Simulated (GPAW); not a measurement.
# Calculated records

```json
{"subject": "Dielectric function and optical constants of KF (Carobbiite)", "lattice_ang": [[0.0, 2.6718, 2.6718], [2.6718, 0.0, 2.6718], [2.6718, 2.6718, 0.0]], "atoms": [["K", 0.0, 0.0, 0.0], ["F", 0.5, 0.5, 0.5]], "method": "DFT, PBE, plane-wave PAW (GPAW data sets), scalar-relativistic, RPA, optical limit", "program": "GPAW 26.7.0", "settings": "response mesh 11×11×11, line width 0.15 eV, local field cutoff 50 eV, cutoff 500 eV, RPA kernel", "cost": "1 run, 8.9 s in all on 1 thread of Arm Neoverse N1, shared host (the runs of this entry)", "notes": "In this version of GPAW the matrix elements of the optical limit are incomplete, which can lower ε − 1 by up to a tenth where first-row anions or d states rule, and shift it by more in d metals. Excitons and phonon-assisted transitions are missing; PBE gaps are as a rule too small, which pulls the onset down and ε∞ up. Distinct maxima of Im ε, read by a parabola through the highest points, lie at 7.90 eV (0.62), 10.45 eV (1.6), 11.80 eV (1.3) and 13.43 eV (1.1).", "results": {"electronic_dielectric_constant_eps_infinity_mean_over_x_y_and_z_by_symmetry_where_fewer_were_run_rpa": "1.90", "main_peak_of_im_epsilon_first_axis": "10.4 eV"}}
```

```json
{"subject": "Dielectric function and optical constants of GaP", "lattice_ang": [[0.0, 2.7252, 2.7252], [2.7252, 0.0, 2.7252], [2.7252, 2.7252, 0.0]], "atoms": [["Ga", 0.0, 0.0, 0.0], ["P", 0.75, 0.75, 0.75]], "method": "DFT, LDA, plane-wave PAW (GPAW data sets), scalar-relativistic, RPA, optical limit (and 1 further level or step)", "program": "GPAW 26.7.0", "settings_of_one_run": "response mesh 11×11×11, line width 0.15 eV, local field cutoff 50 eV, cutoff 500 eV, RPA kernel", "cost": "2 runs, 80 s in all on 1 thread of Arm Neoverse N1, shared host (the runs of this entry)", "notes": "Excitons and phonon-assisted transitions are missing; LDA gaps are as a rule too small, which pulls the onset down and ε∞ up. Distinct maxima of Im ε, read by a parabola through the highest points, lie at 2.71 eV (12), 4.35 eV (28) and 5.21 eV (17).", "results": {"electronic_dielectric_constant_eps_infinity_mean_over_x_y_and_z_by_symmetry_where_fewer_were_run_rpa": "10.4", "main_peak_of_im_epsilon_first_axis": "4.35 eV"}}
```

[Machine, clock and banner lines and Python warnings are left out of the logs.]

[Logs are printed without paths, hosts, clocks, repeated set-up lines and the standing remarks that a program may print on its own settings, such as how far it seeks lower states.]

[Hosts, paths, dates, database ids (printed as entryN), source tags and the programs' standing remarks are cut or masked in the printed files.]
